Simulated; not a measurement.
# Charge state +1 of Ru_Al in AlN (F-43m), part 2 of 2

How does the lattice of AlN (F-43m) respond to Ru_Al at charge +1, and which states lie at the filling edge? The model is a cell of 54 host atoms with 1 Al taken out and 1 Ru put in.

Plane-wave PAW DFT, r2SCAN; relaxation and single points of a defect supercell at fixed charge in a uniform background.

So far: Set-up; Relaxing the atoms, r2SCAN.

## Step 3: Single point

Level of this step: plane-wave PAW DFT, r2SCAN; single point of a charged defect supercell on the structure relaxed with r2SCAN; PAW set soft_1.

The relaxed structure is kept and the sampling changed to a 2×2×2 shifted mesh. This run also reports how far each state near the gap is spread, and the spin density at the nuclei.

The sampling is now a 2×2×2 shifted mesh.

Contents of qp1_M4.point/input.yaml:

```yaml
crystal:
  checkpoint: "../qp1_M4.relax.run"
  host: checkpoint
total_charge: 1
basis:
  ecutwfc: 500
  xc_grid: 2
hamiltonian:
  xc: r2scan
  pseudopotentials: { kind: paw, paw: { folder: soft_1 } }
kpoints:
  mp_grid: { grid: [2, 2, 2], shift: [0.5, 0.5, 0.5] }
magnetization:
  spin_polarized: true
  initial_magnetization: 4
  spin_locking: { lock_magnetization: hard }
scf:
  occupations: { method: fermi_dirac, width: 0.01 }
  max_iter: 100
output:
  forces: true
  eigenvalues: true
  charged_corrections:
    epsilon: 4.64
    static_epsilon: 8.51
    defect_position: [0.333333, 0.666667, 0.666667]
  eigenstates: { localisation: true }
  populations: true
  efg: {}
checkpoint:
  read: "../qp1_M4.relax.run"
  write: "../qp1_M4.point.run"
  compress: false
  write_wavefunctions: false
  write_every: 100000
```

The run is started by

```console
$ dft run input.yaml --threads 4 --pin off --max-ram 7536MiB --backend cpu --events-out ev --progress --plain --runs-dir out
```

Numbers of over 12 decimals in the logs are rounded to 6 here.

Output:

```text
[...]
crystal.checkpoint: the structure is that of <dir>, a `relax` run, at its step 8: its result, under r2scan at a charge of 1 e; 54 atoms read, 1 with a starting moment; crystal.structure_sha256 for this input is
Ru: output.efg is read without spin–orbit coupling, which moves field gradients at and beside such atoms by some per cent and up to a factor of two; PAW files take it under magnetization.noncollinear and magnetization.spin_orbit
[...]
Crystal: 54 atoms, lattice volume = 563.102 Å³
Basis set: ecut = 500 eV, 14331 PW (Γ), exchange–correlation on 144×144×144 points (8 copies of the dense FFT grid, shifted against one another)
Bands: 170, of which v1, the nominal top of the filled ones, is band 114 counted from 1 (113 counted from 0)
Symmetry: 1 space group operations
[...]
k-points: 4 of 8 (time reversal used)
[...]
Stability of the state it starts from, as read at its close in the collinear treatment: not read, because the mixer in use, unlike msr1, does not test its closes by its own steps (another_mixer); its run was given moments
Starting moments: Σ|m| = 4 μB on 1 of 54 sites; this step starts from the density that it was given
[...]
SCF iter  10: F=-30419.947966 eV  HF=-30419.947966 eV  |F-HF|=6.72e-9  |Δ(HF+E_count)|=   1.05e-7  Δρ=2.21e-6 (↑2.21e-6 ↓2.17e-6)  dr2=6.04e-8  dr2_τ=7.29e-10  dr2_m=5.17e-10  M=4.000 μB ∫|m|=4.079 μB  ethr=4.39e-11  ⟨swp⟩=12.6  Hψ=5817  notcnv=0
SCF 1 converged in 10 iterations: F = -30419.947966 eV  dr2 = 6.04e-8
[...]
this state was not tested for a lower state beside it, because the mixer in use, unlike msr1, does not test its closes by its own steps (another_mixer; see scf.mixing.algorithm and scf.lower_state_search)
SCF converged after 10 iterations
Magnetization: 4.0000 μB (116.0000 up, 112.0000 down)
Absolute magnetization: 4.0809 μB (∫|ρ↑−ρ↓|, with the PAW one-centre terms)
[...]
Per-site moments (μB) at R_I (Å): [(9.673977212236413e-5, 0.778634), (-3.1519291083835056e-5, 0.777715), (0.00016627, 0.777715), [... 51 left out ...]
Free energy (F): -30419.947966 eV
[...]
Internal energy: -30419.947956 eV  (E = F + TS)
E sigma→0 (E₀):  -30419.947961 eV
Entropy (-TS):   -0.000010 eV (-0.000 meV/atom)
Fermi energy:    8.873880 (↑ 8.873880, ↓ 8.029292) eV
[...]
--- Forces (eV/Å), atoms counted from 1 ---
  atom   1  Al     0.04031403     0.04416788     0.02764308
  atom   2  N     -0.04418094    -0.04063400    -0.03722166
  [... 10 atoms left out ...]
  atom  13  Al     0.06318037    -0.04787401     0.01757211
  [... 4 atoms left out ...]
  atom  18  N     -0.13058354     0.01164422    -0.01806179
  [... 4 atoms left out ...]
  atom  23  Al     0.05856417     0.03278818     0.06272997
  [... 5 atoms left out ...]
  atom  29  Al     0.02864104     0.00601086     0.03255723
  atom  30  N      0.08823246    -0.22551921     0.07865215
  [... 3 atoms left out ...]
  atom  34  N     -0.02334596    -0.00088100    -0.12030425
  atom  35  Ru    -0.02693402     0.21876149    -0.03508816
  atom  36  N     -0.02968019    -0.06766657    -0.02989856
  [... 14 atoms left out ...]
  atom  51  Al     0.01899712    -0.05057232     0.06149666
  [... 1 atom left out ...]
  atom  53  Al     0.00457762     0.03086055     0.04662040
  [... 1 atom left out ...]
  max |Σ_I F_I| component: 1.54e-2 eV/Å
--- PAW observables at the nuclei: V_zz in 10²¹ V/m², potentials from the cell's mean, atoms counted from 1 ---
  [... 24 lines on atoms farther from the defect left out ...]
  atom  13  Al V_zz =    +1.847298   η = 0.0601   by run symmetry: allowed
            electrostatic potential = -1231.021224 V   contact ρ = 10108.227589 e/Å³   contact ρ_s (e/Å³): all electrons +0.142321, valence +0.136717
  [... 8 lines on atoms farther from the defect left out ...]
  atom  18  N  V_zz =    +4.270120   η = 0.0734   by run symmetry: allowed
[...]
atom  23  Al V_zz =    +0.895886   η = 0.3273   by run symmetry: allowed
[...]
atom  29  Al V_zz =    +1.079584   η = 0.4274   by run symmetry: allowed
[...]
atom  30  N  V_zz =    +1.223868   η = 0.9063   by run symmetry: allowed
[...]
atom  34  N  V_zz =    +4.287663   η = 0.0722   by run symmetry: allowed
[...]
atom  35  Ru V_zz =   +17.465855   η = 0.5824   by run symmetry: allowed
[...]
atom  36  N  V_zz =    -0.930223   η = 0.9865   by run symmetry: allowed
[...]
atom  51  Al V_zz =    +1.856871   η = 0.0619   by run symmetry: allowed
[...]
atom  53  Al V_zz =    +0.874625   η = 0.3261   by run symmetry: allowed
[...]
--- Charged-cell corrections in eV (Makov–Payne, q = +1.000 e, ε = 4.640 of the electrons, 8.510 with the ions) ---
[...]
E_corr1          = +0.542727  (monopole, q²α_M/2εL)
  F Makov-Payne    = n/a  (the rows are of the electrons' constant alone; dft place-levels tells what screens the charge)
[...]
--- Band table (eV; the first three rows and the last of 8) ---
[...]
[... further k-points left out ...]
--- Löwdin populations: 54 sites ---
  site symbol       q [e]    m [muB]
     0     Al      1.8759     0.0000
     1      N      6.0402     0.0000
  [... 10 atoms left out ...]
    12     Al      1.8945     0.0086
  [... 4 atoms left out ...]
    17      N      5.8590     0.1869
  [... 4 atoms left out ...]
    22     Al      1.8946     0.0122
  [... 5 atoms left out ...]
    28     Al      1.8948     0.0141
    29      N      5.9484     0.3179
  [... 3 atoms left out ...]
    33      N      5.8577     0.1861
    34     Ru     14.6801     2.5754
    35      N      5.9598     0.3494
  [... 14 atoms left out ...]
    50     Al      1.8944     0.0087
  [... 1 atom left out ...]
    52     Al      1.8949     0.0092
  [... 1 atom left out ...]
  spilling = 0.007764 (of n_electrons = 228.000000)
```

The job ended after 1.8 min (4 threads of Arm Neoverse V1, shared host; peak memory 3.1 GiB; 7.1 min of CPU time).

Under r2SCAN at a 2×2×2 shifted mesh the largest force component on this structure is 0.23 eV/Å, so it isn't at rest in these settings.

From eigenstates.tsv, first k-point; energies on the run's zero. The participation number counts the atoms that a state is spread over, of 54; bands count from 0.

```csv
spin,band,energy (eV),occupation,participation,largest share on,share
down,106,6.642,1.00,25.1,N10,0.09
down,107,6.682,1.00,28.9,N26,0.05
down,108,6.757,1.00,31.4,N38,0.05
down,109,6.760,1.00,31.2,N38,0.05
down,110,6.986,1.00,25.9,N44,0.07
down,111,6.992,1.00,25.4,N2,0.07
down,112,9.064,0.00,2.3,Ru35,0.65
down,113,9.083,0.00,2.4,Ru35,0.64
down,114,10.073,0.00,4.2,Ru35,0.45
down,115,10.187,0.00,4.1,Ru35,0.46
down,116,10.351,0.00,4.2,Ru35,0.45
up,110,6.963,1.00,24.3,N44,0.08
up,111,6.973,1.00,24.0,N2,0.08
up,112,7.047,1.00,8.9,Ru35,0.28
up,113,7.064,1.00,9.2,Ru35,0.27
up,114,8.581,1.00,4.7,Ru35,0.38
up,115,8.789,1.00,4.9,Ru35,0.36
up,116,9.210,0.00,4.7,Ru35,0.39
up,117,12.123,0.00,44.2,Ru35,0.06
up,118,12.319,0.00,47.5,N10,0.03
up,119,12.357,0.00,47.4,Al9,0.04
up,120,12.368,0.00,47.4,Al9,0.04
```

Under r2SCAN at the first k-point of a 2×2×2 shifted mesh, the highest filled state is spin up, spread over 5 of 54 atoms, and the lowest empty one, 0.27 eV above it, is spin down, spread over 2 of 54 atoms.

Valence electrons by atom (Löwdin), nearest atoms first, with the excess over far atoms of the same element, which can also hold differences between inequivalent host sites (the log counts sites from 0):

```csv
atom,distance from the centre (Å),electrons,excess
Ru35,0.05,14.680,-
N34,1.98,5.858,-0.182
N18,1.99,5.859,-0.181
N36,2.00,5.960,-0.080
N30,2.02,5.948,-0.092
Al23,3.11,1.895,0.019
Al29,3.12,1.895,0.019
Al51,3.12,1.894,0.019
```

The largest moments in the atoms' spheres: Ru35 1.85, N36 0.23, N30 0.21, N18 0.13, N34 0.13, N24 0.02 μB.

Isotropic hyperfine couplings from the contact spin densities (Fermi contact term with core polarisation, no dipolar part), the largest:

```
atom  isotope  distance from the centre (Å)  contact spin density (e/Å³)  A (MHz)
Ru35    101Ru                          0.05                        -7.03     60.1
 N36      14N                          2.00                        0.745      8.9
Al21     27Al                          3.13                        0.184      8.0
 Al5     27Al                          3.14                        0.183      7.9
 N30      14N                          2.02                        0.659      7.9
Al33     27Al                          3.14                        0.177      7.6
Al17     27Al                          3.14                        0.176      7.6
Al51     27Al                          3.12                        0.144      6.2
Al13     27Al                          3.13                        0.142      6.1
Al29     27Al                          3.12                        0.132      5.7
```

From the caveats of place-levels on the r2SCAN run of this state at a 2×2×2 shifted mesh, each cut to its opening words:

- charge +1 (4 μB): flagged: stability check not made

## Step 4: Results

* charge: +1
* total moment: 4.00 μB, locked in the input
* energy over the lowest state of this charge, uncorrected: 1.10 eV
* energy gained in the first finished relaxation of this state as set up: 2.35 eV, from the randomly displaced start
* largest displacement from the ideal sites: 0.13 Å
* neighbours of Ru35: N 1.96, N 1.96, N 2.03, N 2.04, Al 3.09, Al 3.09, Al 3.10, Al 3.11, Al 3.11, Al 3.12, Al 3.12, Al 3.13 Å
* correction by place-levels, image charge and alignment (r2SCAN): 0.65 eV
* move of Ru35 off its site: 0.05 Å
* highest filled state at the first k-point: spin up, spread over 5 of 54 atoms
* lowest empty state at the first k-point: 0.27 eV above it, spin down, spread over 2 of 54 atoms
* largest moment in an atom's sphere: 1.85 μB on Ru35

**Reading.** At charge +1 the cell relaxes by 2.35 eV from its start (a figure that depends in part on that start) in its first finished relaxation; after the last one (r2SCAN) atoms stand up to 0.13 Å from the ideal sites; at the first k-point the highest filled state is spread over 5 of 54 atoms and the lowest empty one lies 0.27 eV above it. place-levels (r2SCAN) holds charge +1 at 0 μB (lowest), 2 μB (0.84 eV over the lowest) and 4 μB (1.13 eV over the lowest), and puts (+2/+1) at 0.62 eV and (+1/0) at 2.48 eV above the valence top, with a gap of 3.92 eV. Another run of this charge, with another spin or start, lies 1.10 eV lower under r2SCAN at a 2×2×2 shifted mesh, so this is not the ground state. The energy fell by 2.349 eV from the randomly displaced start; against the sites as typed, N30 ends farthest off, by 0.13 Å, once the mean shift is taken out. Limits: r2SCAN makes the gap too small and tends to spread out bound carriers; spin–orbit coupling, which can matter with heavy atoms, is left out; force components of up to 0.23 eV/Å remain in a run at the final settings.

[Logs are printed without paths, hosts, clocks, repeated set-up lines and the standing remarks that a program may print on its own settings, such as how far it seeks lower states.]

[Hosts, paths, dates, database ids (printed as entryN), source tags and the programs' standing remarks are cut or masked in the printed files.]

[A defect's name tells the site on which it was built; relaxed atoms can leave that site.]

[For some hosts the program warned that the k-mesh of the response run may be too coarse for force constants and the static dielectric constant; such warnings are not shown here.]
